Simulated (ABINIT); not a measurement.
# MgO (P6_3/mmc): bands and cutoff in G0W0 with ABINIT

Aim: raise bands and screening cutoff together for MgO (P6_3/mmc) and follow gap and time.

Program: ABINIT 10.8.3. Level of theory: LDA and many-body steps on it, plane waves. Results are calculated unless marked as measured.

## Step 1: Starting point

Symmetry: P6_3/mmc, No. 194, hexagonal system. The conventional cell has a = 3.486 Å, b = 3.486 Å, c = 4.178 Å, α = 90.00°, β = 90.00°, γ = 120.00°. Nearest to Mg lie 5 O at 2.01 to 2.09 Å. Nearest to O lie 5 Mg at 2.01 to 2.09 Å. Farther neighbours and most contacts between anions are not listed.

The cell and positions are those that the Materials Project relaxed with its own functionals (PBE, PBE+U or r2SCAN), kept fixed. This is not the form that MgO usually takes at ambient conditions.

## Step 2: Empty states on the mesh, 3×3×4 mesh, 1140 bands

This step: ABINIT 10.8.3; DFT, LDA, plane waves, norm-conserving pseudopotentials.

The sums over transitions need many empty states on a uniform mesh; this step solves for them.

run.abi reads:

```
acell 3*1.0 Angstrom
rprim 
  3.486377862706 0.000000000024 0.000000000000
  -1.743188931373 3.019291796283 0.000000000000
  0.000000000000 0.000000000000 4.178041220000
ntypat 2
znucl 12 8
natom 4
typat 1 1 2 2
xred 
  0.666666666667 0.333333333333 0.750000000000
  0.333333333333 0.666666666667 0.250000000000
  0.666666666667 0.333333333333 0.250000000000
  0.333333333333 0.666666666667 0.750000000000
pp_dirpath "pseudos"
pseudos "Mg.upf, O.upf"
ecut 38
ngkpt 3 3 4
nshiftk 1
shiftk 0 0 0
kptopt 1
chksymbreak 0
irdden 1
istwfk *1
nband 1140
prtvol 0
optdriver 6
gwr_task "HDIAGO"
paral_kgb 0
occopt 1
indata_prefix "in"
outdata_prefix "out"
tmpdata_prefix "tmp"
```

On the command line:

```bash
> OMP_NUM_THREADS=1 mpirun -n 4 abinit run.abi > log
```

The log of the run:

```text
.Version 10.8.3 of ABINIT. v10.8.2 released Aug 2026.

 Symmetries : space group P6_3/m m c (#194); Bravais hP (primitive hexag.)
[... echo of the input left out ...]
== DATASET  1 ==================================================================
-   mpi_nproc: 4, omp_nthreads: 1 (-1 if OMP is not activated)

--- !DatasetInfo
iteration_state: {dtset: 1, }
dimensions: {natom: 4, nkpt: 9, mband: 1140, nsppol: 1, nspinor: 1, nspden: 1, mpw: 3333, }
cutoff_energies: {ecut:  38.0, pawecutdg:  -1.0, }
[...]
Direct band gap semiconductor
 Fundamental gap:     3.366 (eV)
   VBM:     2.920 (eV) at k: [ 0.0000E+00,  0.0000E+00,  0.0000E+00]
   CBM:     6.286 (eV) at k: [ 0.0000E+00,  0.0000E+00,  0.0000E+00]
 Direct gap:         3.366 (eV) at k: [ 0.0000E+00,  0.0000E+00,  0.0000E+00]

== END DATASET(S) ==============================================================
================================================================================

 -outvars: echo values of variables after computation  --------
           etotal      0.0000000000E+00
            nband        1140
             nkpt           9
          spgroup         194
 [... the other variables as echoed above ...]

 Calculation completed.
```

It took 98 s on 4 MPI ranks of Arm Neoverse V1, shared host; peak memory 2.8 GiB.

This step gave:

- gap: 3.366 eV
- k of the valence top: 0, 0, 0
- k of the conduction bottom: 0, 0, 0
- least direct gap: 3.366 eV
- k points computed: 9
- lowest point of the top converged band, above the valence top: 488.0582 eV

On this mesh the gap is 3.366 eV.

The density comes from a self-consistent run that is not shown.

## Step 3: Screening, 3×3×4 mesh, 155 bands, screening to 149.7 eV

The RPA dielectric matrix is built and inverted for each q.

This step: RPA screening on LDA, plane waves, norm-conserving pseudopotentials.

Edit run.abi of step 2 so:

```diff
@@ -22,10 +22,11 @@
 chksymbreak 0
-irdden 1
 istwfk *1
-nband 1140
-prtvol 0
-optdriver 6
-gwr_task "HDIAGO"
-paral_kgb 0
 occopt 1
+irdwfk 1
+optdriver 3
+nband 155
+ecuteps 5.5
+inclvkb 2
+awtr 1
+symchi 1
 indata_prefix "in"
```

The log of the run:

```text
.Version 10.8.3 of ABINIT. v10.8.2 released Aug 2026.

 Symmetries : space group P6_3/m m c (#194); Bravais hP (primitive hexag.)
[... echo of the input left out ...]
== DATASET  1 ==================================================================
-   mpi_nproc: 4, omp_nthreads: 1 (-1 if OMP is not activated)

--- !DatasetInfo
iteration_state: {dtset: 1, }
dimensions: {natom: 4, nkpt: 9, mband: 155, nsppol: 1, nspinor: 1, nspden: 1, mpw: 3333, }
cutoff_energies: {ecut:  38.0, pawecutdg:  -1.0, }
electrons: {nelect:   3.20000000E+01, charge:   0.00000000E+00, occopt:   1.00000000E+00, tsmear:   1.00000000E-02, }

 SCREENING: Calculation of the susceptibility and dielectric matrices

 Based on a program developped by R.W. Godby, V. Olevano, G. Onida, and L. Reining.
 Incorporated in ABINIT by V. Olevano, G.-M. Rignanese, and M. Torrent.
.Using double precision arithmetic ; gwpc =  8

[... cell and pseudopotentials left out ...]
--------------------------------------------------------------------------------

 ==== K-mesh for the wavefunctions ====
 Number of points in the irreducible wedge :     9
[... list of points left out ...]
 Together with 24 symmetry operations and time-reversal symmetry
 yields    36 points in the full Brillouin Zone.

 ==== Q-mesh for the screening function ====
 Number of points in the irreducible wedge :     9
[... list of points left out ...]
 Together with 24 symmetry operations and time-reversal symmetry
 yields    36 points in the full Brillouin Zone.

 setmesh: FFT mesh size selected  =    24x   24x   32
          total number of points  =        18432

 vcoul_init : cutoff-mode = AUXILIARY_FUNCTION
 q-points for optical limit:   1
     1)      0.000010    0.000020    0.000030

- screening: taking advantage of time-reversal symmetry
- Maximum band index for partially occupied states nbvw = 16
- Remaining bands to be divided among processors   nbcw = 139
- Number of bands treated by each node ~34

 Number of electrons calculated from density =   32.0000; Expected =   32.0000
 average of density, n =  0.107820
 r_s =    1.3034
 omega_plasma =   31.6742 [eV]

 calculating chi0 at frequencies [eV] :
  1    0.000000E+00    0.000000E+00
  2    0.000000E+00    3.167424E+01

--------------------------------------------------------------------------------
  q-point number  1        q = ( 0.000000, 0.000000, 0.000000) [r.l.u.]
--------------------------------------------------------------------------------
[... chi0 elements left out ...]
 For q-point:  0.000010 0.000020 0.000030
  dielectric constant =   2.9996
  dielectric constant without local fields =   3.2370

  Average fulfillment of the sum rule on Im[epsilon] for q-point    1 :     67.27  [%]
[... wings left out ...]
  q-point number  2        q = ( 0.333333, 0.000000, 0.000000) [r.l.u.]
--------------------------------------------------------------------------------
[... chi0 elements left out ...]
  Average fulfillment of the sum rule on Im[epsilon] for q-point    2 :     72.90  [%]

 [... 7 further q-points ...]
```

It took 32 s on 4 MPI ranks; peak memory 0.93 GiB.

Numbers from this step:

| Item | Value |
| --- | --- |
| ε∞ with local fields, on this mesh, along the program's q direction | 3.000 |
| the same without local fields | 3.237 |
| plasma frequency | 31.67 eV |
| plane waves in the screening matrix | 177 |

Local fields lower ε∞ by 7 %. On a Γ-centred mesh this coarse the value itself is usually too large, while a short band sum pulls it down.

## Step 4: 155 bands, 149.7 eV

The self-energy is evaluated for the states that the input lists, and the levels follow from it, in one-shot runs by the linearised quasiparticle equation.

This step: G0W0 on LDA, plane waves, norm-conserving pseudopotentials.

Edit run.abi of step 3 so:

```diff
@@ -25,8 +25,17 @@
 irdwfk 1
-optdriver 3
+optdriver 4
 nband 155
+gwcalctyp 0
+ecutsigx 38
+symsigma 1
+nkptgw 2
+kptgw 
+  0.0000000000 0.0000000000 0.0000000000
+  0.0000000000 0.0000000000 0.5000000000
+bdgw 
+  14 18
+  13 18
 ecuteps 5.5
-inclvkb 2
-awtr 1
-symchi 1
+irdscr 1
+ppmodel 1
 indata_prefix "in"
```

The log of the run:

```text
.Version 10.8.3 of ABINIT. v10.8.2 released Aug 2026.

 Symmetries : space group P6_3/m m c (#194); Bravais hP (primitive hexag.)
[... echo of the input left out ...]
== DATASET  1 ==================================================================
-   mpi_nproc: 4, omp_nthreads: 1 (-1 if OMP is not activated)

--- !DatasetInfo
iteration_state: {dtset: 1, }
dimensions: {natom: 4, nkpt: 9, mband: 155, nsppol: 1, nspinor: 1, nspden: 1, mpw: 3333, }
cutoff_energies: {ecut:  38.0, pawecutdg:  -1.0, }
electrons: {nelect:   3.20000000E+01, charge:   0.00000000E+00, occopt:   1.00000000E+00, tsmear:   1.00000000E-02, }

 SIGMA: Calculation of the GW corrections

 Based on a program developped by R.W. Godby, V. Olevano, G. Onida, and L. Reining.
 Incorporated in ABINIT by V. Olevano, G.-M. Rignanese, and M. Torrent.
.Using double precision arithmetic ; gwpc =  8

[... cell and pseudopotentials left out ...]
--------------------------------------------------------------------------------

 ==== K-mesh for the wavefunctions ====
 Number of points in the irreducible wedge :     9
[... list of points left out ...]
 Together with 24 symmetry operations and time-reversal symmetry
 yields    36 points in the full Brillouin Zone.

 ==== Q-mesh for screening function ====
 Number of points in the irreducible wedge :     9
[... list of points left out ...]
 Together with 24 symmetry operations and time-reversal symmetry
 yields    36 points in the full Brillouin Zone.

 vcoul_init : cutoff-mode = AUXILIARY_FUNCTION
 q-points for optical limit:   1
     1)      0.000010    0.000020    0.000030
 setmesh: FFT mesh size selected  =    36x   36x   48
          total number of points  =        62208

 Number of electrons calculated from density =   32.0000; Expected =   32.0000
 average of density, n =  0.107820
 r_s =    1.3034
 omega_plasma =   31.6742 [eV]

 === KS Band Gaps ===
  >>>> For spin  1
   Minimum direct gap =   3.3664 [eV], located at k-point      :   0.0000  0.0000  0.0000
   Fundamental gap    =   3.3664 [eV], Top of valence bands at :   0.0000  0.0000  0.0000
                                       Bottom of conduction at :   0.0000  0.0000  0.0000
 SIGMA fundamental parameters:
 PLASMON POLE MODEL  1
 number of plane-waves for SigmaX                 3327
 number of plane-waves for SigmaC and W            177
 number of plane-waves for wavefunctions          3327
 number of bands                                   155
 number of independent spin polarizations            1
 number of spinorial components                      1
 number of k-points in IBZ                           9
 number of q-points in IBZ                           9
 number of symmetry operations                      24
 number of k-points in BZ                           36
 number of q-points in BZ                           36
 number of frequencies for dSigma/dE                 9
 frequency step for dSigma/dE [eV]                0.25
 number of omega for Sigma on real axis              0
 max omega for Sigma on real axis  [eV]           0.00
 zcut for avoiding poles [eV]                     0.10

 EPSILON^-1 parameters (SCR file):
 dimension of the eps^-1 matrix on file            177
 dimension of the eps^-1 matrix used               177
 number of plane-waves for wavefunctions          3327
 number of bands                                   155
 number of q-points in IBZ                           9
 number of frequencies                               2
 number of real frequencies                          1
 number of imag frequencies                          1

 matrix elements of self-energy operator (all in [eV])

 Perturbative Calculation

--- !SelfEnergy_ee
iteration_state: {dtset: 1, }
kpoint     : [   0.000,    0.000,    0.000, ]
spin       : 1
KS_gap     :    3.366
QP_gap     :    5.654
Delta_QP_KS:    2.287
data: !SigmaeeData |
     Band     E0 <VxcDFT>   SigX SigC(E0)      Z dSigC/dE  Sig(E)    E-E0       E
       14   2.123 -18.920 -24.451   3.924   0.800  -0.251 -20.205  -1.284   0.838
       15   2.123 -18.920 -24.451   3.924   0.800  -0.251 -20.205  -1.284   0.838
       16   2.920 -19.927 -25.206   3.861   0.802  -0.247 -21.064  -1.137   1.783
       17   6.286 -11.373  -6.894  -3.141   0.859  -0.164 -10.223   1.150   7.436
       18  12.186 -10.863  -5.032  -3.970   0.865  -0.156  -9.253   1.610  13.796

--- !SelfEnergy_ee
iteration_state: {dtset: 1, }
kpoint     : [   0.000,    0.000,    0.500, ]
spin       : 1
KS_gap     :    7.649
QP_gap     :   10.386
Delta_QP_KS:    2.736
data: !SigmaeeData |
     Band     E0 <VxcDFT>   SigX SigC(E0)      Z dSigC/dE  Sig(E)    E-E0       E
       13   1.635 -18.628 -24.305   4.000   0.797  -0.254 -19.965  -1.337   0.298
       14   1.635 -18.628 -24.305   4.000   0.797  -0.254 -19.965  -1.337   0.298
       15   1.635 -18.628 -24.305   4.000   0.797  -0.254 -19.965  -1.337   0.298
       16   1.635 -18.628 -24.305   4.000   0.797  -0.254 -19.965  -1.337   0.298
       17   9.284 -12.548  -7.592  -3.305   0.847  -0.180 -11.148   1.400  10.684
       18   9.284 -12.548  -7.592  -3.305   0.847  -0.180 -11.148   1.400  10.684

== END DATASET(S) ==============================================================
================================================================================

 -outvars: echo values of variables after computation  --------
           etotal      0.0000000000E+00
            nband         155
             nkpt           9
          spgroup         194
 [... the other variables as echoed above ...]

 Calculation completed.
```

It took 8.8 s on 4 MPI ranks; peak memory 0.83 GiB.

Numbers from this step:

| Property | Result |
| --- | --- |
| G0W0 gap on the points computed | 5.653 eV |
| starting gap on the mesh | 3.366 eV |
| k of the valence top | 0, 0, 0 |
| k of the conduction bottom | 0, 0, 0 |
| Z at the valence top | 0.802 |
| Z at the conduction bottom | 0.859 |
| least direct G0W0 gap on the computed points | 5.653 eV |

The gap on the mesh goes from 3.37 eV to 5.65 eV, a correction of +2.29 eV.

## Step 5: Screening, 3×3×4 mesh, 237 bands, screening to 203.5 eV

This step: RPA screening on LDA, plane waves, norm-conserving pseudopotentials.

Edit run.abi of step 4 so:

```diff
@@ -25,17 +25,8 @@
 irdwfk 1
-optdriver 4
-nband 155
-gwcalctyp 0
-ecutsigx 38
-symsigma 1
-nkptgw 2
-kptgw 
-  0.0000000000 0.0000000000 0.0000000000
-  0.0000000000 0.0000000000 0.5000000000
-bdgw 
-  14 18
-  13 18
-ecuteps 5.5
-irdscr 1
-ppmodel 1
+optdriver 3
+nband 237
+ecuteps 7.48
+inclvkb 2
+awtr 1
+symchi 1
 indata_prefix "in"
```

The log of the run:

```text
.Version 10.8.3 of ABINIT. v10.8.2 released Aug 2026.

 Symmetries : space group P6_3/m m c (#194); Bravais hP (primitive hexag.)
[... echo of the input left out ...]
== DATASET  1 ==================================================================
-   mpi_nproc: 4, omp_nthreads: 1 (-1 if OMP is not activated)

--- !DatasetInfo
iteration_state: {dtset: 1, }
dimensions: {natom: 4, nkpt: 9, mband: 237, nsppol: 1, nspinor: 1, nspden: 1, mpw: 3333, }
cutoff_energies: {ecut:  38.0, pawecutdg:  -1.0, }
electrons: {nelect:   3.20000000E+01, charge:   0.00000000E+00, occopt:   1.00000000E+00, tsmear:   1.00000000E-02, }

 SCREENING: Calculation of the susceptibility and dielectric matrices

 Based on a program developped by R.W. Godby, V. Olevano, G. Onida, and L. Reining.
 Incorporated in ABINIT by V. Olevano, G.-M. Rignanese, and M. Torrent.
.Using double precision arithmetic ; gwpc =  8

[... cell and pseudopotentials left out ...]
--------------------------------------------------------------------------------

 ==== K-mesh for the wavefunctions ====
 Number of points in the irreducible wedge :     9
[... list of points left out ...]
 Together with 24 symmetry operations and time-reversal symmetry
 yields    36 points in the full Brillouin Zone.

 ==== Q-mesh for the screening function ====
 Number of points in the irreducible wedge :     9
[... list of points left out ...]
 Together with 24 symmetry operations and time-reversal symmetry
 yields    36 points in the full Brillouin Zone.

 setmesh: FFT mesh size selected  =    24x   24x   32
          total number of points  =        18432

 vcoul_init : cutoff-mode = AUXILIARY_FUNCTION
 q-points for optical limit:   1
     1)      0.000010    0.000020    0.000030

- screening: taking advantage of time-reversal symmetry
- Maximum band index for partially occupied states nbvw = 16
- Remaining bands to be divided among processors   nbcw = 221
- Number of bands treated by each node ~55

 Number of electrons calculated from density =   32.0000; Expected =   32.0000
 average of density, n =  0.107820
 r_s =    1.3034
 omega_plasma =   31.6742 [eV]

 calculating chi0 at frequencies [eV] :
  1    0.000000E+00    0.000000E+00
  2    0.000000E+00    3.167424E+01

--------------------------------------------------------------------------------
  q-point number  1        q = ( 0.000000, 0.000000, 0.000000) [r.l.u.]
--------------------------------------------------------------------------------
[... chi0 elements left out ...]
 For q-point:  0.000010 0.000020 0.000030
  dielectric constant =   2.9957
  dielectric constant without local fields =   3.2406

  Average fulfillment of the sum rule on Im[epsilon] for q-point    1 :     78.59  [%]
[... wings left out ...]
  q-point number  2        q = ( 0.333333, 0.000000, 0.000000) [r.l.u.]
--------------------------------------------------------------------------------
[... chi0 elements left out ...]
  Average fulfillment of the sum rule on Im[epsilon] for q-point    2 :     83.49  [%]

 [... 7 further q-points ...]
```

Wall time 64 s (4 MPI ranks); peak memory 1.2 GiB.

This step gave:

```
ε∞ with local fields, on this mesh, along the program's q direction : 2.996
the same without local fields                                       : 3.241
plasma frequency                                                    : 31.67 eV
plane waves in the screening matrix                                 : 279
```

[end of part 1 of 2]

[Paths, hosts, dates, memory and timing lines, banners, echoed tables and standing remarks are left out of the program output.]

[Logs are printed without paths, hosts, clocks, repeated set-up lines and the standing remarks that a program may print on its own settings, such as how far it seeks lower states.]

[Runs of the session that timed out or met a known fault of the program may be left out.]

[Hosts, paths, dates, database ids (printed as entryN), source tags and the programs' standing remarks are cut or masked in the printed files.]

[G0W0 gaps are taken among the corrected bands and points alone; a level outside them can change the order at an edge.]

[Where the unnamed code stands beside ABINIT at settings called matched, ABINIT's density can come from a denser mesh and the files from another edition; pairs whose starting gaps differed by over 0.03 eV were left out, so agreement reads better than it is.]
